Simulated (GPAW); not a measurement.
# Cost against accuracy in the optics of CaF2 (Fluorite)

Aim: to see which settings the spectrum of CaF2 (Fluorite) depends on, and what each costs.

Main program and level: GPAW 26.7.0; DFT, PBE, plane-wave PAW (GPAW data sets), scalar-relativistic, RPA, optical limit.

### Step 1. The starting structure

The structure is cubic, space group Fm-3m (No. 225). The conventional cell has a = 5.462 Å, b = 5.462 Å, c = 5.462 Å, α = 90.00°, β = 90.00°, γ = 90.00°. Ca has 8 F at 2.37 Å nearest. Nearest to F lie 4 Ca at 2.37 Å. Farther neighbours and most contacts between anions are not listed.

As a file:

```cif
data_structure
_symmetry_space_group_name_H-M 'Fm-3m'
_symmetry_Int_Tables_number 225
_cell_length_a 5.4620
_cell_length_b 5.4620
_cell_length_c 5.4620
_cell_angle_alpha 90.000
_cell_angle_beta 90.000
_cell_angle_gamma 90.000
_cell_volume 162.95
loop_
_atom_site_label
_atom_site_type_symbol
_atom_site_symmetry_multiplicity
_atom_site_Wyckoff_symbol
_atom_site_fract_x
_atom_site_fract_y
_atom_site_fract_z
_atom_site_occupancy
Ca1 Ca 4 a 0.00000 0.00000 0.00000 1
F1 F 8 c 0.25000 0.25000 0.75000 1
```

### Step 2. Bands for the response

At the fixed density, many empty bands are solved on the mesh of the response, since the spectrum sums over them.

This step: DFT, PBE, plane-wave PAW (GPAW data sets), scalar-relativistic, bands at fixed density (GPAW 26.7.0).

The input, nscf.py:

```python
from ase.dft.bandgap import bandgap
from gpaw import GPAW, FermiDirac

calc = GPAW('gs.gpw').fixed_density(kpts={'size': (10, 10, 10), 'gamma': True}, nbands=43, convergence={'bands': 37},
                                    occupations=FermiDirac(0.001), txt='nscf.txt')
print('gap (eV)', bandgap(calc, output=None)[0])
print('direct gap (eV)', bandgap(calc, direct=True, output=None)[0])
print('top band over the Fermi level (eV)', min(calc.get_eigenvalues(kpt=k)[36] for k in range(len(calc.get_ibz_k_points()))) - calc.get_fermi_level())
calc.write('full.gpw', mode='all')
```

Run with:

```console
> OMP_NUM_THREADS=1 python nscf.py
```

Numbers of over 12 decimals in the logs are rounded to 6 here.

What it wrote:

```text
Diagonalizing LCAO Hamiltonian
Converting LCAO to pw mode
convergence criteria:
- Maximum integral of absolute [eigenst]ate change: 4e-08 eV^2 / valence electron
maximum number of iterations: 150

SCF iterations
|iter     |      energy | eigst |  dens |
|iter:   1||             | +3.56 |       |
|iter:   2||             | +2.06 |       |
|iter:   3||             | +1.10 |       |
[...]
|iter:  10||             | -5.79 |       |
|iter:  11||             | -6.77 |       |
|iter:  12||             | -7.50c|       |
SCF steps: 12
  __  _  _
 | _ |_)|_||  |
 |__||  | ||/\| - 26.7.0

Versions:
  Python: 3.12.14
  ASE:    3.29.0
  Numpy:  2.5.5
  Scipy:  1.18.1
  Libxc:  7.0.0

Input parameters:
  mode=PW(ecut=550.0),
  convergence={'bands': 37},
  gpts=array([21, 21, 21]),
  kpts=MonkhorstPack(size=(10, 10, 10), gamma=True),
  maxiter=150,
  nbands=43,
  occupations=Occupations(name='fermi-dirac', width=0.001, fixmagmom=False),
  parallel={},
  xc=XC(name='PBE')

--- standard output ---
gap (eV) 7.277998
direct gap (eV) 7.538480
top band over the Fermi level (eV) 34.360297
```

The job ended after 62 s (1 thread of Arm Neoverse V1, shared host; peak memory 0.19 GiB).

This step gave:

| Quantity | Value |
| --- | --- |
| gap on the k-mesh | 7.278 eV |
| direct gap on the mesh | 7.538 eV |

### Step 3. Dielectric function, RPA

Local fields let the induced charge screen the field inside the cell, which as a rule lowers ε, most along directions where the density is uneven.

This step: DFT, PBE, plane-wave PAW (GPAW data sets), scalar-relativistic, RPA, optical limit (GPAW 26.7.0).

The input, df.py:

```python
from gpaw.response.df import DielectricFunction

df = DielectricFunction('full.gpw', frequencies={'type': 'nonlinear', 'domega0': 0.03, 'omega2': 8},
                        ecut=70,
                        eta=0.12,
                        nbands=37,
                        txt='df.txt')
for direction in ['x']:
    df.get_dielectric_function(xc='RPA', direction=direction, filename=f'df_{direction}.csv')
```

Run with:

```console
> OMP_NUM_THREADS=1 python df.py
```

What it wrote:

```text
Using integrator: PointIntegrator
NonLinearFrequencyDescriptor(from 0.000 to 77.231 eV, 516 points)
Nonperiodic BCs:  [False False False]
Using integrator: PointIntegrator
NonLinearFrequencyDescriptor(from 0.000 to 77.231 eV, 516 points)
Nonperiodic BCs:  [False False False]

Calculating chi0 body with:
    Ground state adapter containing:
    Number of spins: 1
    Number of kpoints: 1000
    Number of irreducible kpoints: 47
    Number of completely occupied states: 12
    Number of partially occupied states: 12

    Linear response parametrization:
    q_c: [0.0, 0.0, 0.0]
[...]
Calculating chi0 optical extensions with:
    Ground state adapter containing:
    Number of spins: 1
    Number of kpoints: 1000
    Number of irreducible kpoints: 47
    Number of completely occupied states: 12
    Number of partially occupied states: 12

    Linear response parametrization:
    Number of frequency points: 516
    Planewave cutoff: 70.0
    Number of bands: 37
    Number of planewaves: 59
    Broadening (eta): 0.12
Integrating chi0 head and wings.

Symmetries of q_c:
    Direct symmetries (Uq -> q): 48
    Indirect symmetries (TUq -> q): 0
In total 48 allowed symmetries.

47 groups of equivalent kpoints. 95.3% reduction.

Integral kind: spectral function wings
```

Wall time 11 s (1 thread); peak memory 0.28 GiB.

Read-outs, printed or worked out from the files:

| Item | Value |
| --- | --- |
| electronic dielectric constant ε∞, mean over x, y and z (by symmetry where fewer were run) | 2.160 |
| main peak of Im epsilon, first axis | 10.73 eV |

Values under the direct gap are tails of Lorentzian lines. Table of Im ε, E ∥ x by photon energy; read off at these points:

```csv
photon energy (eV),"Im ε, E ∥ x"
0.00,0
0.50,8.5e-4
1.00,0.00171
1.50,0.00263
2.00,0.00362
2.50,0.00471
3.00,0.00596
3.50,0.00742
4.00,0.00917
4.50,0.0113
5.00,0.0141
5.50,0.0179
6.00,0.0233
6.50,0.0317
7.00,0.0482
7.50,0.127
8.00,0.349
8.50,0.666
9.00,0.742
9.50,1.71
10.00,3.69
10.50,4.18
10.74,4.22
11.00,3.25
11.50,2.48
12.00,2.06
12.50,1.42
13.00,0.718
13.50,0.344
```

The Im ε, E ∥ x has its highest peak at 10.7 eV. 

### Step 4. Scissors of 0.25 eV

The gap is opened by hand; the transitions move up and the static response falls.

df.py: that of step 3 with these lines changed.

```diff
@@ -6,2 +6,3 @@
                         nbands=37,
+                        eshift=0.25,
                         txt='df.txt')
```

Run with:

```console
> OMP_NUM_THREADS=1 python df.py
```

What it wrote:

```text
Using integrator: PointIntegrator
NonLinearFrequencyDescriptor(from 0.000 to 77.231 eV, 516 points)
Nonperiodic BCs:  [False False False]
Using integrator: PointIntegrator
NonLinearFrequencyDescriptor(from 0.000 to 77.231 eV, 516 points)
Nonperiodic BCs:  [False False False]

Calculating chi0 body with:
    Ground state adapter containing:
    Number of spins: 1
    Number of kpoints: 1000
    Number of irreducible kpoints: 47
    Number of completely occupied states: 12
    Number of partially occupied states: 12

    Linear response parametrization:
    q_c: [0.0, 0.0, 0.0]
[...]
Calculating chi0 optical extensions with:
    Ground state adapter containing:
    Number of spins: 1
    Number of kpoints: 1000
    Number of irreducible kpoints: 47
    Number of completely occupied states: 12
    Number of partially occupied states: 12

    Linear response parametrization:
    Number of frequency points: 516
    Planewave cutoff: 70.0
    Number of bands: 37
    Number of planewaves: 59
    Broadening (eta): 0.12
Integrating chi0 head and wings.

Symmetries of q_c:
    Direct symmetries (Uq -> q): 48
    Indirect symmetries (TUq -> q): 0
In total 48 allowed symmetries.

47 groups of equivalent kpoints. 95.3% reduction.

Integral kind: spectral function wings
```

Wall time 11 s (1 thread); peak memory 0.28 GiB.

This step gave:

* electronic dielectric constant ε∞, mean over x, y and z (by symmetry where fewer were run): 2.139
* main peak of Im epsilon, first axis: 10.98 eV

The runs together. Im ε against photon energy; read off at these points:

```csv
photon energy (eV),base run,scissors of 0.25 eV
0.00,0,0
0.50,8.5e-4,7.9e-4
1.00,0.00171,0.00160
1.50,0.00263,0.00245
2.00,0.00362,0.00337
2.50,0.00471,0.00438
3.00,0.00596,0.00552
3.50,0.00742,0.00685
4.00,0.00917,0.00842
4.50,0.0113,0.0103
5.00,0.0141,0.0128
5.50,0.0179,0.0160
6.00,0.0233,0.0204
6.50,0.0317,0.0270
7.00,0.0482,0.0384
7.50,0.127,0.0671
8.00,0.349,0.282
8.50,0.666,0.423
9.00,0.742,0.583
9.50,1.71,0.994
10.00,3.69,2.92
10.50,4.18,4.06
10.74,4.22,4.20
11.00,3.25,4.19
11.50,2.48,2.69
12.00,2.06,2.27
12.50,1.42,2.04
13.00,0.718,1.04
13.50,0.344,0.552
```

ε∞ goes from 2.16 to 2.14 and the main peak goes from 10.7 to 11.0 eV, at about the same cost with the bands' step included (this step alone took 11 s, against 11 s).

The Im ε (base run) has its highest peak at 10.7 eV. 

### Step 5. Scissors of 0.5 eV

df.py: that of step 4 with these lines changed.

```diff
@@ -6,3 +6,3 @@
                         nbands=37,
-                        eshift=0.25,
+                        eshift=0.5,
                         txt='df.txt')
```

Run with:

```console
> OMP_NUM_THREADS=1 python df.py
```

What it wrote:

```text
Using integrator: PointIntegrator
NonLinearFrequencyDescriptor(from 0.000 to 77.231 eV, 516 points)
Nonperiodic BCs:  [False False False]
Using integrator: PointIntegrator
NonLinearFrequencyDescriptor(from 0.000 to 77.231 eV, 516 points)
Nonperiodic BCs:  [False False False]

Calculating chi0 body with:
    Ground state adapter containing:
    Number of spins: 1
    Number of kpoints: 1000
    Number of irreducible kpoints: 47
    Number of completely occupied states: 12
    Number of partially occupied states: 12

    Linear response parametrization:
    q_c: [0.0, 0.0, 0.0]
[...]
Calculating chi0 optical extensions with:
    Ground state adapter containing:
    Number of spins: 1
    Number of kpoints: 1000
    Number of irreducible kpoints: 47
    Number of completely occupied states: 12
    Number of partially occupied states: 12

    Linear response parametrization:
    Number of frequency points: 516
    Planewave cutoff: 70.0
    Number of bands: 37
    Number of planewaves: 59
    Broadening (eta): 0.12
Integrating chi0 head and wings.

Symmetries of q_c:
    Direct symmetries (Uq -> q): 48
    Indirect symmetries (TUq -> q): 0
In total 48 allowed symmetries.

47 groups of equivalent kpoints. 95.3% reduction.

Integral kind: spectral function wings
```

Run time: 11 s. Hardware: 1 thread; peak memory 0.28 GiB.

Numbers from this step:

- electronic dielectric constant ε∞, mean over x, y and z (by symmetry where fewer were run): 2.120
- main peak of Im epsilon, first axis: 11.23 eV

The runs together. Table of Im ε by photon energy; read off at these points:

```csv
photon energy (eV),base run,scissors of 0.5 eV
0.00,0,0
0.50,8.5e-4,7.4e-4
1.00,0.00171,0.00150
1.50,0.00263,0.00229
2.00,0.00362,0.00315
2.50,0.00471,0.00408
3.00,0.00596,0.00513
3.50,0.00742,0.00634
4.00,0.00917,0.00776
4.50,0.0113,0.00949
5.00,0.0141,0.0116
5.50,0.0179,0.0144
6.00,0.0233,0.0181
6.50,0.0317,0.0235
7.00,0.0482,0.0319
7.50,0.127,0.0484
8.00,0.349,0.127
8.50,0.666,0.349
9.00,0.742,0.667
9.50,1.71,0.742
10.00,3.69,1.71
10.50,4.18,3.68
10.74,4.22,4.07
11.00,3.25,4.17
11.25,2.69,4.21
11.50,2.48,3.25
12.00,2.06,2.49
12.50,1.42,2.05
13.00,0.718,1.42
13.50,0.344,0.720
```

ε∞ goes from 2.16 to 2.12 and the main peak goes from 10.7 to 11.2 eV, at about the same cost with the bands' step included (this step alone took 11 s, against 11 s).

The Im ε (base run) has its highest peak at 10.7 eV. 

### Step 6. Scissors of 0.75 eV

A scissors shift moves all empty bands up rigidly, as a cheap stand-in for the quasiparticle correction.

df.py: that of step 5 with these lines changed.

```diff
@@ -6,3 +6,3 @@
                         nbands=37,
-                        eshift=0.5,
+                        eshift=0.75,
                         txt='df.txt')
```

Run with:

```console
> OMP_NUM_THREADS=1 python df.py
```

What it wrote:

```text
Using integrator: PointIntegrator
NonLinearFrequencyDescriptor(from 0.000 to 77.231 eV, 516 points)
Nonperiodic BCs:  [False False False]
Using integrator: PointIntegrator
NonLinearFrequencyDescriptor(from 0.000 to 77.231 eV, 516 points)
Nonperiodic BCs:  [False False False]

Calculating chi0 body with:
    Ground state adapter containing:
    Number of spins: 1
    Number of kpoints: 1000
    Number of irreducible kpoints: 47
    Number of completely occupied states: 12
    Number of partially occupied states: 12

    Linear response parametrization:
    q_c: [0.0, 0.0, 0.0]
[...]
Calculating chi0 optical extensions with:
    Ground state adapter containing:
    Number of spins: 1
    Number of kpoints: 1000
    Number of irreducible kpoints: 47
    Number of completely occupied states: 12
    Number of partially occupied states: 12

    Linear response parametrization:
    Number of frequency points: 516
    Planewave cutoff: 70.0
    Number of bands: 37
    Number of planewaves: 59
    Broadening (eta): 0.12
Integrating chi0 head and wings.

Symmetries of q_c:
    Direct symmetries (Uq -> q): 48
    Indirect symmetries (TUq -> q): 0
In total 48 allowed symmetries.

47 groups of equivalent kpoints. 95.3% reduction.

Integral kind: spectral function wings
```

The job ended after 11 s (1 thread; peak memory 0.28 GiB).

Read-outs, printed or worked out from the files:

- electronic dielectric constant ε∞, mean over x, y and z (by symmetry where fewer were run): 2.102
- main peak of Im epsilon, first axis: 11.48 eV

The runs together. Table of Im ε by photon energy; read off at these points:

```csv
photon energy (eV),base run,scissors of 0.75 eV
0.00,0,0
0.50,8.5e-4,7.0e-4
1.00,0.00171,0.00141
1.50,0.00263,0.00215
2.00,0.00362,0.00294
2.50,0.00471,0.00381
3.00,0.00596,0.00478
3.50,0.00742,0.00589
4.00,0.00917,0.00718
4.50,0.0113,0.00872
5.00,0.0141,0.0106
5.50,0.0179,0.0130
6.00,0.0233,0.0162
6.50,0.0317,0.0206
7.00,0.0482,0.0273
7.50,0.127,0.0386
8.00,0.349,0.0676
8.50,0.666,0.282
9.00,0.742,0.425
9.50,1.71,0.580
10.00,3.69,0.995
10.50,4.18,2.92
10.74,4.22,3.65
11.00,3.25,4.06
11.50,2.48,4.19
12.00,2.06,2.69
12.50,1.42,2.27
13.00,0.718,2.05
13.50,0.344,1.04
```

ε∞ goes from 2.16 to 2.10 and the main peak goes from 10.7 to 11.5 eV, at about the same cost with the bands' step included (this step alone took 11 s, against 11 s).

The Im ε (base run) has its highest peak at 10.7 eV. 

### Step 7. Scissors of 1 eV

df.py: that of step 6 with these lines changed.

```diff
@@ -6,3 +6,3 @@
                         nbands=37,
-                        eshift=0.75,
+                        eshift=1,
                         txt='df.txt')
```

Run with:

```console
> OMP_NUM_THREADS=1 python df.py
```

What it wrote:

```text
Using integrator: PointIntegrator
NonLinearFrequencyDescriptor(from 0.000 to 77.231 eV, 516 points)
Nonperiodic BCs:  [False False False]
Using integrator: PointIntegrator
NonLinearFrequencyDescriptor(from 0.000 to 77.231 eV, 516 points)
Nonperiodic BCs:  [False False False]

Calculating chi0 body with:
    Ground state adapter containing:
    Number of spins: 1
    Number of kpoints: 1000
    Number of irreducible kpoints: 47
    Number of completely occupied states: 12
    Number of partially occupied states: 12

    Linear response parametrization:
    q_c: [0.0, 0.0, 0.0]
[...]
Calculating chi0 optical extensions with:
    Ground state adapter containing:
    Number of spins: 1
    Number of kpoints: 1000
    Number of irreducible kpoints: 47
    Number of completely occupied states: 12
    Number of partially occupied states: 12

    Linear response parametrization:
    Number of frequency points: 516
    Planewave cutoff: 70.0
    Number of bands: 37
    Number of planewaves: 59
    Broadening (eta): 0.12
Integrating chi0 head and wings.

Symmetries of q_c:
    Direct symmetries (Uq -> q): 48
    Indirect symmetries (TUq -> q): 0
In total 48 allowed symmetries.

47 groups of equivalent kpoints. 95.3% reduction.

Integral kind: spectral function wings
```

Run time: 11 s. Hardware: 1 thread; peak memory 0.28 GiB.

Read-outs, printed or worked out from the files:

```
electronic dielectric constant ε∞, mean over x, y and z (by symmetry where fewer were run) : 2.084
main peak of Im epsilon, first axis                                                        : 11.72 eV
```

The runs together. The Im ε by photon energy; read off at these points:

```csv
photon energy (eV),base run,scissors of 1 eV
0.00,0,0
0.50,8.5e-4,6.5e-4
1.00,0.00171,0.00132
1.50,0.00263,0.00202
2.00,0.00362,0.00276
2.50,0.00471,0.00356
3.00,0.00596,0.00446
3.50,0.00742,0.00548
4.00,0.00917,0.00665
4.50,0.0113,0.00805
5.00,0.0141,0.00975
5.50,0.0179,0.0119
6.00,0.0233,0.0146
6.50,0.0317,0.0183
7.00,0.0482,0.0237
7.50,0.127,0.0321
8.00,0.349,0.0486
8.50,0.666,0.127
9.00,0.742,0.351
9.50,1.71,0.667
10.00,3.69,0.744
10.50,4.18,1.71
10.74,4.22,2.87
11.00,3.25,3.69
11.50,2.48,4.18
11.71,2.35,4.23
12.00,2.06,3.25
12.50,1.42,2.50
13.00,0.718,2.05
13.50,0.344,1.44
```

ε∞ goes from 2.16 to 2.08 and the main peak goes from 10.7 to 11.7 eV, at about the same cost with the bands' step included (this step alone took 11 s, against 11 s).

The Im ε (base run) has its highest peak at 10.7 eV. 

### Step 8. Scissors of 1.5 eV

df.py: that of step 7 with these lines changed.

```diff
@@ -6,3 +6,3 @@
                         nbands=37,
-                        eshift=1,
+                        eshift=1.5,
                         txt='df.txt')
```

Run with:

```console
> OMP_NUM_THREADS=1 python df.py
```

What it wrote:

```text
Using integrator: PointIntegrator
NonLinearFrequencyDescriptor(from 0.000 to 77.231 eV, 516 points)
Nonperiodic BCs:  [False False False]
Using integrator: PointIntegrator
NonLinearFrequencyDescriptor(from 0.000 to 77.231 eV, 516 points)
Nonperiodic BCs:  [False False False]

Calculating chi0 body with:
    Ground state adapter containing:
    Number of spins: 1
    Number of kpoints: 1000
    Number of irreducible kpoints: 47
    Number of completely occupied states: 12
    Number of partially occupied states: 12

    Linear response parametrization:
    q_c: [0.0, 0.0, 0.0]
[...]
Calculating chi0 optical extensions with:
    Ground state adapter containing:
    Number of spins: 1
    Number of kpoints: 1000
    Number of irreducible kpoints: 47
    Number of completely occupied states: 12
    Number of partially occupied states: 12

    Linear response parametrization:
    Number of frequency points: 516
    Planewave cutoff: 70.0
    Number of bands: 37
    Number of planewaves: 59
    Broadening (eta): 0.12
Integrating chi0 head and wings.

Symmetries of q_c:
    Direct symmetries (Uq -> q): 48
    Indirect symmetries (TUq -> q): 0
In total 48 allowed symmetries.

47 groups of equivalent kpoints. 95.3% reduction.

Integral kind: spectral function wings
```

The job ended after 11 s (1 thread; peak memory 0.28 GiB).

Numbers from this step:

- electronic dielectric constant ε∞, mean over x, y and z (by symmetry where fewer were run): 2.051
- main peak of Im epsilon, first axis: 12.23 eV

The runs together. Im ε against photon energy; read off at these points:

```csv
photon energy (eV),base run,scissors of 1.5 eV
0.00,0,0
0.50,8.5e-4,5.8e-4
1.00,0.00171,0.00117
1.50,0.00263,0.00178
2.00,0.00362,0.00243
2.50,0.00471,0.00314
3.00,0.00596,0.00391
3.50,0.00742,0.00477
4.00,0.00917,0.00576
4.50,0.0113,0.00692
5.00,0.0141,0.00830
5.50,0.0179,0.00998
6.00,0.0233,0.0121
6.50,0.0317,0.0148
7.00,0.0482,0.0185
7.50,0.127,0.0239
8.00,0.349,0.0323
8.50,0.666,0.0488
9.00,0.742,0.127
9.50,1.71,0.351
10.00,3.69,0.666
10.50,4.18,0.746
10.74,4.22,0.986
11.00,3.25,1.72
11.50,2.48,3.68
12.00,2.06,4.17
12.26,2.03,4.20
12.50,1.42,3.24
13.00,0.718,2.50
13.50,0.344,2.06
```

ε∞ goes from 2.16 to 2.05 and the main peak goes from 10.7 to 12.2 eV, at about the same cost with the bands' step included (this step alone took 11 s, against 11 s).

The Im ε (base run) has its highest peak at 10.7 eV. 

### Step 9. Runs side by side

Times include the step that made the bands; memory is that of the last step alone.

Times are for 1 thread of Arm Neoverse V1, shared host. The series side by side:

```csv
no.,run,"electronic dielectric constant ε∞, mean over x, y and z (by symmetry where fewer were run)","main peak of Im epsilon, first axis (eV)",time,memory (GiB)
1,"dielectric function, RPA",2.160,10.73,73 s,0.28
2,scissors of 0.25 eV,2.139,10.98,73 s,0.28
3,scissors of 0.5 eV,2.120,11.23,73 s,0.28
4,scissors of 0.75 eV,2.102,11.48,73 s,0.28
5,scissors of 1 eV,2.084,11.72,73 s,0.28
6,scissors of 1.5 eV,2.051,12.23,73 s,0.28
```

### Step 10. What came out

| Property | Result |
| --- | --- |
| electronic dielectric constant ε∞, mean over x, y and z (by symmetry where fewer were run) (RPA) | 2.16 |
| main peak of Im epsilon, first axis | 10.7 eV |

ε∞ moves most in “scissors of 1.5 eV” (-5 %), “scissors of 1 eV” (-3 %) and “scissors of 0.75 eV” (-3 %). It changes by under 1 % in “scissors of 0.25 eV”. On the mesh the gap is 7.28 eV and the least direct gap 7.54 eV, so on this mesh the band edges lie at different points. Across the runs of step 9 the electronic dielectric constant ε∞, mean over x, y and z (by symmetry where fewer were run) runs from 2.05 (scissors of 1.5 eV) to 2.16 (dielectric function, RPA). Excitons and phonon-assisted transitions are missing; PBE gaps are as a rule too small, which pulls the onset down and ε∞ up. The sum runs over mesh points, so small or evenly spaced maxima can still be ripples of the mesh. In this version of GPAW the matrix elements of the optical limit are incomplete, which can lower ε − 1 by up to a tenth where first-row anions or d states rule, and shift it by more in d metals.

[Machine, clock and banner lines and Python warnings are left out of the logs.]

[Logs are printed without paths, hosts, clocks, repeated set-up lines and the standing remarks that a program may print on its own settings, such as how far it seeks lower states.]

[Hosts, paths, dates, database ids (printed as entryN), source tags and the programs' standing remarks are cut or masked in the printed files.]
